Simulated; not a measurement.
**F_N (+1) in a 72-atom cell of AlN (P6_3mc)**

How does the lattice of AlN (P6_3mc) respond to F_N at charge +1, and which states lie at the filling edge? The model is a cell of 72 host atoms with 1 N taken out and 1 F put in.

Main program and level: unnamed code; plane-wave PAW DFT, r2SCAN; relaxation and single points of a defect supercell at fixed charge in a uniform background.

### Step 1. The starting structure

The cell holds 72 atoms: 36 Al, 35 N and 1 F. Its edges and angles: a = 9.320 Å, b = 9.320 Å, c = 9.956 Å, α = 90.0°, β = 90.0°, γ = 120.0°. It derives from AlN (space group P6_3mc). Nearest the centre at fractional (0.556, 0.444, 0.440): F35 at 0.00 Å, Al26 at 1.89 Å, Al58 at 1.89 Å, Al34 at 1.89 Å, Al33 at 1.90 Å, N28 at 3.07 Å, N32 at 3.07 Å, N60 at 3.07 Å. The cell carries charge +1.

As a file:

```xyz
72
Lattice="9.3196 0.0000 0.0000 -4.6598 8.0710 0.0000 0.0000 0.0000 9.9565" Properties=species:S:1:pos:R:3 pbc="T T T"
Al    1.5533    0.8968    2.4852
Al    0.0000    1.7936    4.9743
N     1.5533    0.8968    4.3848
N     0.0000    1.7936    1.8957
Al    1.5533    0.8968    7.4634
Al    0.0000    1.7936    9.9525
N     1.5533    0.8968    9.3631
N     0.0000    1.7936    6.8739
Al    0.0000    3.5871    2.4852
Al   -1.5533    4.4839    4.9743
N     0.0000    3.5871    4.3848
N    -1.5533    4.4839    1.8957
Al    0.0000    3.5871    7.4634
Al   -1.5533    4.4839    9.9525
N     0.0000    3.5871    9.3631
N    -1.5533    4.4839    6.8739
Al   -1.5533    6.2774    2.4852
Al   -3.1065    7.1742    4.9743
N    -1.5533    6.2774    4.3848
N    -3.1065    7.1742    1.8957
Al   -1.5533    6.2774    7.4634
Al   -3.1065    7.1742    9.9525
N    -1.5533    6.2774    9.3631
N    -3.1065    7.1742    6.8739
Al    4.6598    0.8968    2.4852
Al    3.1065    1.7936    4.9743
N     4.6598    0.8968    4.3848
N     3.1065    1.7936    1.8957
Al    4.6598    0.8968    7.4634
Al    3.1065    1.7936    9.9525
N     4.6598    0.8968    9.3631
N     3.1065    1.7936    6.8739
Al    3.1065    3.5871    2.4852
Al    1.5533    4.4839    4.9743
F     3.1065    3.5871    4.3848
N     1.5533    4.4839    1.8957
Al    3.1065    3.5871    7.4634
Al    1.5533    4.4839    9.9525
N     3.1065    3.5871    9.3631
N     1.5533    4.4839    6.8739
Al    1.5533    6.2774    2.4852
Al    0.0000    7.1742    4.9743
N     1.5533    6.2774    4.3848
N     0.0000    7.1742    1.8957
Al    1.5533    6.2774    7.4634
Al    0.0000    7.1742    9.9525
N     1.5533    6.2774    9.3631
N     0.0000    7.1742    6.8739
Al    7.7663    0.8968    2.4852
Al    6.2130    1.7936    4.9743
N     7.7663    0.8968    4.3848
N     6.2130    1.7936    1.8957
Al    7.7663    0.8968    7.4634
Al    6.2130    1.7936    9.9525
N     7.7663    0.8968    9.3631
N     6.2130    1.7936    6.8739
Al    6.2130    3.5871    2.4852
Al    4.6598    4.4839    4.9743
N     6.2130    3.5871    4.3848
N     4.6598    4.4839    1.8957
Al    6.2130    3.5871    7.4634
Al    4.6598    4.4839    9.9525
N     6.2130    3.5871    9.3631
N     4.6598    4.4839    6.8739
Al    4.6598    6.2774    2.4852
Al    3.1065    7.1742    4.9743
N     4.6598    6.2774    4.3848
N     3.1065    7.1742    1.8957
Al    4.6598    6.2774    7.4634
Al    3.1065    7.1742    9.9525
N     4.6598    6.2774    9.3631
N     3.1065    7.1742    6.8739
```

Known beforehand: the electronic dielectric constant, (4.49, 4.49, 4.72), and the static one, (8.15, 8.15, 9.65), computed on the host (DFPT, PBEsol, on the r2SCAN cell), and a cell off the functional's own equilibrium shifts the ionic part.

The cell's shortest repeat is 9.3 Å.

Spin is on, and the cell's moment is fixed at 1 μB.

### Step 2. Relaxing the atoms, r2SCAN

Random displacements of about 0.05 Å break the site symmetry at the start, so that the relaxation can reach a distorted minimum if there is one. Forces are taken at one point at (¼, ¼, ¼). The cell holds 1 electron fewer than the neutral one, with a uniform background that keeps it neutral on the whole. The electron count is odd, so at least one spin is unpaired; this run locks the moment at 1 μB.

qp1_M1.relax/input.yaml reads:

```yaml
crystal:
  lattice:
    - [9.31956554, 9.0e-08, 0.0]
    - [-4.65978284, 8.07098046, 0.0]
    - [0.0, 0.0, 9.95647772]
  atoms:
    - { symbol: Al, position: [0.22222222, 0.11111111, 0.24960167] }
    - { symbol: Al, position: [0.11111111, 0.22222222, 0.49960167] }
    - { symbol: "N", position: [0.22222222, 0.11111111, 0.44039833] }
    - { symbol: "N", position: [0.11111111, 0.22222222, 0.19039833] }
    - { symbol: Al, position: [0.22222222, 0.11111111, 0.74960167] }
    - { symbol: Al, position: [0.11111111, 0.22222222, 0.99960167] }
    - { symbol: "N", position: [0.22222222, 0.11111111, 0.94039833] }
    - { symbol: "N", position: [0.11111111, 0.22222222, 0.69039833] }
    - { symbol: Al, position: [0.22222222, 0.44444444, 0.24960167] }
    - { symbol: Al, position: [0.11111111, 0.55555556, 0.49960167] }
    - { symbol: "N", position: [0.22222222, 0.44444444, 0.44039833] }
    - { symbol: "N", position: [0.11111111, 0.55555556, 0.19039833] }
    - { symbol: Al, position: [0.22222222, 0.44444444, 0.74960167] }
    - { symbol: Al, position: [0.11111111, 0.55555556, 0.99960167] }
    - { symbol: "N", position: [0.22222222, 0.44444444, 0.94039833] }
    - { symbol: "N", position: [0.11111111, 0.55555556, 0.69039833] }
    - { symbol: Al, position: [0.22222222, 0.77777778, 0.24960167] }
    - { symbol: Al, position: [0.11111111, 0.88888889, 0.49960167] }
    - { symbol: "N", position: [0.22222222, 0.77777778, 0.44039833] }
    - { symbol: "N", position: [0.11111111, 0.88888889, 0.19039833] }
    - { symbol: Al, position: [0.22222222, 0.77777778, 0.74960167] }
    - { symbol: Al, position: [0.11111111, 0.88888889, 0.99960167] }
    - { symbol: "N", position: [0.22222222, 0.77777778, 0.94039833] }
    - { symbol: "N", position: [0.11111111, 0.88888889, 0.69039833] }
    - { symbol: Al, position: [0.55555556, 0.11111111, 0.24960167] }
    - { symbol: Al, position: [0.44444444, 0.22222222, 0.49960167] }
    - { symbol: "N", position: [0.55555556, 0.11111111, 0.44039833] }
    - { symbol: "N", position: [0.44444444, 0.22222222, 0.19039833] }
    - { symbol: Al, position: [0.55555556, 0.11111111, 0.74960167] }
    - { symbol: Al, position: [0.44444444, 0.22222222, 0.99960167] }
    - { symbol: "N", position: [0.55555556, 0.11111111, 0.94039833] }
    - { symbol: "N", position: [0.44444444, 0.22222222, 0.69039833] }
    - { symbol: Al, position: [0.55555556, 0.44444444, 0.24960167] }
    - { symbol: Al, position: [0.44444444, 0.55555556, 0.49960167] }
    - { symbol: F, position: [0.55555556, 0.44444444, 0.44039833] }
    - { symbol: "N", position: [0.44444444, 0.55555556, 0.19039833] }
    - { symbol: Al, position: [0.55555556, 0.44444444, 0.74960167] }
    - { symbol: Al, position: [0.44444444, 0.55555556, 0.99960167] }
    - { symbol: "N", position: [0.55555556, 0.44444444, 0.94039833] }
    - { symbol: "N", position: [0.44444444, 0.55555556, 0.69039833] }
    - { symbol: Al, position: [0.55555556, 0.77777778, 0.24960167] }
    - { symbol: Al, position: [0.44444444, 0.88888889, 0.49960167] }
    - { symbol: "N", position: [0.55555556, 0.77777778, 0.44039833] }
    - { symbol: "N", position: [0.44444444, 0.88888889, 0.19039833] }
    - { symbol: Al, position: [0.55555556, 0.77777778, 0.74960167] }
    - { symbol: Al, position: [0.44444444, 0.88888889, 0.99960167] }
    - { symbol: "N", position: [0.55555556, 0.77777778, 0.94039833] }
    - { symbol: "N", position: [0.44444444, 0.88888889, 0.69039833] }
    - { symbol: Al, position: [0.88888889, 0.11111111, 0.24960167] }
    - { symbol: Al, position: [0.77777778, 0.22222222, 0.49960167] }
    - { symbol: "N", position: [0.88888889, 0.11111111, 0.44039833] }
    - { symbol: "N", position: [0.77777778, 0.22222222, 0.19039833] }
    - { symbol: Al, position: [0.88888889, 0.11111111, 0.74960167] }
    - { symbol: Al, position: [0.77777778, 0.22222222, 0.99960167] }
    - { symbol: "N", position: [0.88888889, 0.11111111, 0.94039833] }
    - { symbol: "N", position: [0.77777778, 0.22222222, 0.69039833] }
    - { symbol: Al, position: [0.88888889, 0.44444444, 0.24960167] }
    - { symbol: Al, position: [0.77777778, 0.55555556, 0.49960167] }
    - { symbol: "N", position: [0.88888889, 0.44444444, 0.44039833] }
    - { symbol: "N", position: [0.77777778, 0.55555556, 0.19039833] }
    - { symbol: Al, position: [0.88888889, 0.44444444, 0.74960167] }
    - { symbol: Al, position: [0.77777778, 0.55555556, 0.99960167] }
    - { symbol: "N", position: [0.88888889, 0.44444444, 0.94039833] }
    - { symbol: "N", position: [0.77777778, 0.55555556, 0.69039833] }
    - { symbol: Al, position: [0.88888889, 0.77777778, 0.24960167] }
    - { symbol: Al, position: [0.77777778, 0.88888889, 0.49960167] }
    - { symbol: "N", position: [0.88888889, 0.77777778, 0.44039833] }
    - { symbol: "N", position: [0.77777778, 0.88888889, 0.19039833] }
    - { symbol: Al, position: [0.88888889, 0.77777778, 0.74960167] }
    - { symbol: Al, position: [0.77777778, 0.88888889, 0.99960167] }
    - { symbol: "N", position: [0.88888889, 0.77777778, 0.94039833] }
    - { symbol: "N", position: [0.77777778, 0.88888889, 0.69039833] }
  host:
    repeats: [3, 3, 2]
    atoms:
      - { symbol: Al, position: [0.66666667, 0.33333333, 0.49920333] }
      - { symbol: Al, position: [0.33333333, 0.66666667, 0.99920333] }
      - { symbol: "N", position: [0.66666667, 0.33333333, 0.88079667] }
      - { symbol: "N", position: [0.33333333, 0.66666667, 0.38079667] }
total_charge: 1
basis:
  ecutwfc: 500
  xc_grid: 2
hamiltonian:
  xc: r2scan
  pseudopotentials: { kind: paw, paw: { folder: soft_1 } }
kpoints:
  mp_grid: { grid: [1, 1, 1], shift: [0.25, 0.25, 0.25] }
magnetization:
  spin_polarized: true
  initial_magnetization: 1
  spin_locking: { lock_magnetization: hard }
scf:
  occupations: { method: fixed }
  max_iter: 80
output:
  forces: true
  charged_corrections:
    epsilon: [4.49, 4.49, 4.72]
    static_epsilon: [8.15, 8.15, 9.65]
    defect_position: [0.555556, 0.444444, 0.440398]
relax:
  f_tol: 0.02
  max_steps: 80
  random_displacement: { amplitude: 0.05, seed: 2815 }
checkpoint:
  write: "../qp1_M1.relax.run"
  compress: false
  write_wavefunctions: true
  write_every: 100000
```

Command:

```console
dft run input.yaml --threads 4 --pin off --max-ram 7536MiB --backend cpu --events-out ev --progress --plain --runs-dir out
```

Numbers of over 12 decimals in the logs are rounded to 6 here.

The log of the run:

```text
[... repeated set-up lines and file paths are left out, and long positions are rounded to six places ...]
Warning: This run holds its total moment fixed (magnetization.spin_locking.lock_magnetization: hard) and mixes its density by anderson or broyden (scf.mixing.algorithm, typed or taken by auto). [...]
Engine: dft, aarch64-unknown-linux-gnu
Pseudopotentials: kind: paw
Pseudopotential: Al, paw, valence charge 3, recommended cutoff 500 eV (meta_gga), soft_1/Al.paw
Pseudopotential: N, paw, valence charge 5, recommended cutoff 500 eV (meta_gga), soft_1/N.paw
Pseudopotential: F, paw, valence charge 7, recommended cutoff 500 eV (meta_gga), soft_1/F.paw
Functional definition: r2SCAN
  parameter k0 = 0.174
  parameter k1 = 0.065
  parameter a1 = 4.9479
  exchange = r2scan_x(k0 = k0, k1 = k1, a1 = a1)
  correlation = r2scan_c
Crystal: 72 atoms, lattice volume = 748.907 Å³
Basis set: ecut = 500 eV, 18913 PW (Γ), exchange–correlation on 144×144×150 points (8 copies of the dense FFT grid, shifted against one another)
Bands: 217, of which v1, the nominal top of the filled ones, is band 145 counted from 1 (144 counted from 0)
Symmetry: 1 space group operations
k-points: 1
Non-local potential: Al, projectors of the file, l = 0: 2, l = 1: 2, l = 2: 1
Non-local potential: N, projectors of the file, l = 0: 2, l = 1: 2, l = 2: 1
Non-local potential: F, projectors of the file, l = 0: 2, l = 1: 2, l = 2: 1
PAW form: soft (Blöchl's): semilocal exchange-correlation on the pseudo side does not see the compensation charge
PAW frozen core: Al, regenerated for the run's functional (the file was generated under x = pbe(κ = 0.804, μ = 0.219515), c = pbe(β = 0.066725))
PAW frozen core: N, regenerated for the run's functional (the file was generated under x = pbe(κ = 0.804, μ = 0.219515), c = pbe(β = 0.066725))
PAW frozen core: F, regenerated for the run's functional (the file was generated under x = pbe(κ = 0.804, μ = 0.219515), c = pbe(β = 0.066725))
PAW one-centre angular grid: Al, 302 points (default); XC on 160 Gauss nodes
PAW one-centre angular grid: N, 302 points (default); XC on 160 Gauss nodes
PAW one-centre angular grid: F, 302 points (default); XC on 160 Gauss nodes
Initial density: superposition of atomic densities (chi_scale 0.1, normalization cell, long waves kept (reshape's long-wave potential 0.53 eV rms))
Starting moments: Σ|m| = 1 μB on 72 of 72 sites
Initial wavefunctions: pseudopotential atomic-orbital guess
Functional: x = r2scan, c = r2scan; τ floored in thin density (d = 2e-4 eV/Å³)
SCF iter   1: F=—  HF=-33909.831788 eV  |F-HF|=—  |Δ(HF+E_count)|=         —  Δρ=7.70e-2 (↑7.70e-2 ↓7.70e-2)  dr2=2.41e2  dr2_τ=5.32e0  dr2_m=4.18e-3  M=1.000 μB ∫|m|=1.001 μB  β_m=1.20  ethr=3.10e-3  ⟨swp⟩=4.0  Hψ=1368  notcnv=0  defer=134
preconditioner: auto → Resta (q_TF=auto, 2.328 Å⁻¹)  ε∞=3.3  [insulator: Δε(μ)=0.700 eV  Ē_g=15.350 eV  n_scr=156 (ndim 8)  ℏωp=23.1 eV  f_vac=0.000  ε∞_Penn≈3.3]
spin=Collinear: Resta preconditioning applied to the charge; magnetization (m = ρ↑ − ρ↓) channel mixes plain (no charge-response kernel on spin).
SCF iter   2: F=—  HF=-33860.397433 eV  |F-HF|=—  |Δ(HF+E_count)|=    4.94e1  Δρ=3.63e-2 (↑3.62e-2 ↓3.63e-2)  dr2=5.97e1  dr2_τ=4.88e-1  dr2_m=8.53e-3  M=1.000 μB ∫|m|=1.063 μB  β_m=1.20  ethr=3.10e-3  ⟨swp⟩=4.0  Hψ=989  notcnv=0  defer=138  κ⁻¹=1.0e0(r=1)
SCF iter   3: F=—  HF=-33852.213197 eV  |F-HF|=—  |Δ(HF+E_count)|=    8.18e0  Δρ=1.92e-2 (↑1.92e-2 ↓1.89e-2)  dr2=8.18e0  dr2_τ=8.87e-2  dr2_m=5.65e-3  M=1.000 μB ∫|m|=1.141 μB  β_m=1.20  ethr=3.10e-3  ⟨swp⟩=4.5  Hψ=768  notcnv=0  defer=136  κ⁻¹=6.8e-2(r=2)
SCF iter   4: F=—  HF=-33852.533381 eV  |F-HF|=—  |Δ(HF+E_count)|=   3.20e-1  Δρ=1.26e-2 (↑1.25e-2 ↓1.26e-2)  dr2=2.62e0  dr2_τ=3.46e-2  dr2_m=1.44e-3  M=1.000 μB ∫|m|=1.126 μB  β_m=1.20  ethr=2.83e-3  ⟨swp⟩=4.0  Hψ=617  notcnv=0  defer=138  κ⁻¹=5.6e-3(r=3)
SCF iter   5: F=—  HF=-33852.524245 eV  |F-HF|=—  |Δ(HF+E_count)|=   9.14e-3  Δρ=2.68e-3 (↑2.07e-3 ↓2.68e-3)  dr2=1.08e-1  dr2_τ=1.88e-3  dr2_m=3.32e-3  M=1.000 μB ∫|m|=1.084 μB  β_m=1.20  ethr=9.06e-4  ⟨swp⟩=5.5  Hψ=767  notcnv=0  defer=139  κ⁻¹=6.0e-4(r=4)
SCF iter   6: F=—  HF=-33852.536081 eV  |F-HF|=—  |Δ(HF+E_count)|=   1.18e-2  Δρ=1.22e-3 (↑1.22e-3 ↓1.08e-3)  dr2=2.61e-2  dr2_τ=4.24e-4  dr2_m=4.20e-4  M=1.000 μB ∫|m|=1.085 μB  β_m=1.20  ethr=3.75e-5  ⟨swp⟩=4.5  Hψ=675  notcnv=0  defer=141  κ⁻¹=2.0e-4(r=5)
SCF iter   7: F=—  HF=-33852.538871 eV  |F-HF|=—  |Δ(HF+E_count)|=   2.79e-3  Δρ=6.34e-4 (↑6.31e-4 ↓6.34e-4)  dr2=7.51e-3  dr2_τ=1.16e-4  dr2_m=5.81e-5  M=1.000 μB ∫|m|=1.083 μB  β_m=1.20  ethr=9.03e-6  ⟨swp⟩=3.0  Hψ=560  notcnv=0  defer=141  κ⁻¹=3.9e-5(r=6)
SCF iter   8: F=—  HF=-33852.540075 eV  |F-HF|=—  |Δ(HF+E_count)|=   1.20e-3  Δρ=2.46e-4 (↑2.46e-4 ↓2.45e-4)  dr2=1.03e-3  dr2_τ=1.91e-5  dr2_m=5.14e-6  M=1.000 μB ∫|m|=1.080 μB  β_m=1.20  ethr=2.60e-6  ⟨swp⟩=3.5  Hψ=703  notcnv=0  defer=141  κ⁻¹=6.6e-6(r=7)
SCF iter   9: F=—  HF=-33852.540414 eV  |F-HF|=—  |Δ(HF+E_count)|=   3.39e-4  Δρ=9.09e-5 (↑9.09e-5 ↓9.05e-5)  dr2=1.93e-4  dr2_τ=2.15e-6  dr2_m=8.09e-7  M=1.000 μB ∫|m|=1.081 μB  β_m=1.20  ethr=3.56e-7  ⟨swp⟩=2.5  Hψ=593  notcnv=0  defer=141  κ⁻¹=7.7e-7(r=8)
[...]
relax step  11: F+E_penalty+E_count = -33856.45040769 eV  Δ(F+E_penalty+E_count) = -9.060e-5 eV  max|allowed force component| = 8.747e-3 eV/Å  Δτ_max = 0.0029 Å  (7 SCF iters, accepted)
NSCF: frozen V_eff on 1 k-points
the band table was solved once a step of the walk had ended and its energy, with any forces and stress, was formed, with the checks that follow a solve (2375 applications of the Hamiltonian). They found nothing against the state; [...]
iter 1 solved again at ethr=8.07e-12 eV; its pass at ethr=3.10e-3 eV (dr2=2.33e-8 eV) is discarded
SCF iter   1: F=—  HF=-33856.450408 eV  |F-HF|=—  |Δ(HF+E_count)|=         —  Δρ=1.06e-6 (↑1.05e-6 ↓1.06e-6)  dr2=2.33e-8  dr2_τ=2.99e-10  dr2_m=1.85e-10  M=1.000 μB ∫|m|=1.080 μB  β_m=1.20  ethr=8.07e-12  ⟨swp⟩=1.0  Hψ=1208  notcnv=0
SCF iter   2: F=-33856.450408 eV  HF=-33856.450408 eV  |F-HF|=3.67e-9  |Δ(HF+E_count)|=   3.26e-9  Δρ=7.59e-7 (↑7.59e-7 ↓7.52e-7)  dr2=1.23e-8  dr2_τ=1.34e-10  dr2_m=7.92e-12  M=1.000 μB ∫|m|=1.080 μB  ethr=8.06e-12  ⟨swp⟩=2.5  Hψ=732  notcnv=0
SCF 12 converged in 2 iterations: F = -33856.450408 eV  dr2 = 1.23e-8
NSCF: frozen V_eff on 1 k-points
the band table was solved once a step of the walk had ended and its energy, with any forces and stress, was formed, with the checks that follow a solve (1579 applications of the Hamiltonian). They found nothing against the state; [...]
SCF converged after 2 iterations
Stability not checked: this state was not tested for a lower state beside it, because the mixer in use, unlike msr1, does not test its closes by its own steps (another_mixer; see scf.mixing.algorithm and scf.lower_state_search)
Magnetization: 1.0000 μB (145.0000 up, 144.0000 down)
Absolute magnetization: 1.0864 μB (∫|ρ↑−ρ↓|, with the PAW one-centre terms)
Spin contamination: 0.0039 ħ² per cell (⟨S²⟩ above its minimum at these occupations)
Per-site moments (μB) at R_I (Å): [(-5.284426955398909e-5, 0.775288), (-2.401106234042823e-5, 0.777239), (0.00828771, 0.764266), [... 69 left out ...]
Free energy (F): -33856.450408 eV
Harris-Foulkes:  -33856.450408 eV  (|F-HF|=3.67e-9)
Internal energy: -33856.450408 eV  (E = F + TS)
E sigma→0 (E₀):  -33856.450408 eV
Fermi energy:    9.607612 (↑ 9.607612, ↓ 6.674778) eV
--- Per-component energies (eV) ---
  E_band       = 364.233415
  E_kinetic    = 5739.749020
  E_local      = -8079.397529  (includes V_loc(G=0)·N_el)
  E_nonlocal   = 1621.434062
  E_hartree    = 3027.686289
  E_xc         = -3475.845297
  E_vxc        = -4261.332287  (∫ρ·V_xc dr)
  E_paw        = -21856.592966  (= ΣΔE_a)
  E_vpaw       = -940.815865  (= ΣTr[D̂ρ^β])
  E_aug_tail   = 0.000713  (compensation charges beyond the density's cutoff)
  E_vtau       = 229.222951  (kinetic-family band-sum trace: ∫τ·v_τ [+ j·A + Jᵃ·Aᵃ] dr)
  E_ewald      = -10830.254648
  E_core_change = -3.230051  (= ΣΔE_core)
  E_smearing   = -0.000000  (= −TS)
  E_closure    = 0.000000  (closes the sum)
  E_deformation_potential = 17.215501  (in the stress; not in F)
  Σ components = -33856.450408   (vs F -33856.450408, Δ=0.00e0)
--- Forces (eV/Å), atoms counted from 1 ---
  atom   1  Al    -0.00003933     0.00012086     0.00088155
  atom   2  Al     0.00064853    -0.00106966    -0.00074211
  [... 23 atoms left out ...]
  atom  26  Al    -0.00198706     0.00222863    -0.00532279
  [... 1 atom left out ...]
  atom  28  N     -0.00035156    -0.00194977    -0.00024608
  [... 3 atoms left out ...]
  atom  32  N     -0.00008001     0.00159984    -0.00058895
  atom  33  Al    -0.00014311     0.00208091    -0.00176080
  atom  34  Al     0.00526865    -0.00117038    -0.00428266
  atom  35  F     -0.00068351    -0.00281197     0.00710753
  [... 4 atoms left out ...]
  atom  40  N      0.00138303    -0.00178493     0.00019681
  [... 17 atoms left out ...]
  atom  58  Al    -0.00881746    -0.00205099    -0.00212899
  [... 1 atom left out ...]
  atom  60  N      0.00311887     0.00155071    -0.00117866
  [... 3 atoms left out ...]
  atom  64  N      0.00004290    -0.00076857     0.00120227
  [... 8 atoms left out ...]
  max |Σ_I F_I| component: 1.21e-2 eV/Å
--- Charged-cell corrections in eV (Makov–Payne, q = +1.000 e, ε = [8.150, 8.150, 9.650]) ---
  F (periodic)     = -33856.450408  (uncorrected; the corrections below are reported, never added to it)
  E_corr1          = +0.262777  (monopole, q²α_M/2ε̄L, of the cell on which ε is isotropic)
  F Makov-Payne    = -33856.187630  (F + E_corr1; no measured alignment; for a localised charge, not one spread in a band: unchecked)
  no potential alignment in this run, which stands beside a crystal: run the host's input off dft write-host-input, and read the two finished runs by dft place-levels (neither reads a slab, a wire or a sheet, whose cell leaves a vacuum)
--- Band table (eV) ---
  k-point 0 ↑: bands = ["-19.9847", "-8.7192", "-8.4288", "-8.4072", [... 209 left out ...] "17.7688", "17.8192", "17.9054", "18.1266"]
  k-point 0 ↓: bands = ["-19.8437", "-8.7076", "-8.4156", "-8.3985", [... 209 left out ...] "17.7862", "17.8337", "17.9370", "18.2037"]
--- Relaxed structure (11 steps of the walk, 11 accepted, 0 SCFs on fresh bases) ---
  F+E_penalty+E_count = -33856.45040769 eV   max|allowed force component| = 8.747e-3 eV/Å
  atoms:
    - { symbol: Al, position: [0.220213, 0.108964, 0.249081] }
    - { symbol: Al, position: [0.109738, 0.221539, 0.500189] }
    [... 23 atoms left out ...]
    - { symbol: Al, position: [0.436082, 0.206442, 0.503650] }
    [... 1 atom left out ...]
    - { symbol: N, position: [0.441832, 0.217038, 0.186016] }
    [... 3 atoms left out ...]
    - { symbol: N, position: [0.446223, 0.224019, 0.690108] }
    - { symbol: Al, position: [0.549967, 0.441021, 0.218951] }
    - { symbol: Al, position: [0.439116, 0.563068, 0.504483] }
    - { symbol: F, position: [0.486922, 0.406619, 0.403974] }
    [... 4 atoms left out ...]
    - { symbol: N, position: [0.446051, 0.555547, 0.691224] }
    [... 17 atoms left out ...]
    - { symbol: Al, position: [0.794130, 0.565176, 0.513028] }
    [... 1 atom left out ...]
    - { symbol: N, position: [0.775635, 0.554198, 0.191129] }
    [... 3 atoms left out ...]
    - { symbol: N, position: [0.786877, 0.560044, 0.700725] }
    [... 8 atoms left out ...]
```

Run time: 5.5 min. Hardware: 4 threads of Arm Neoverse V1, shared host; peak memory 2.7 GiB; 22 min of CPU time.

(Continued in part 2 of 2.)

[Logs are printed without paths, hosts, clocks, repeated set-up lines and the standing remarks that a program may print on its own settings, such as how far it seeks lower states.]

[Hosts, paths, dates, database ids (printed as entryN), source tags and the programs' standing remarks are cut or masked in the printed files.]

[A defect's name tells the site on which it was built; relaxed atoms can leave that site.]

[For some hosts the program warned that the k-mesh of the response run may be too coarse for force constants and the static dielectric constant; such warnings are not shown here.]
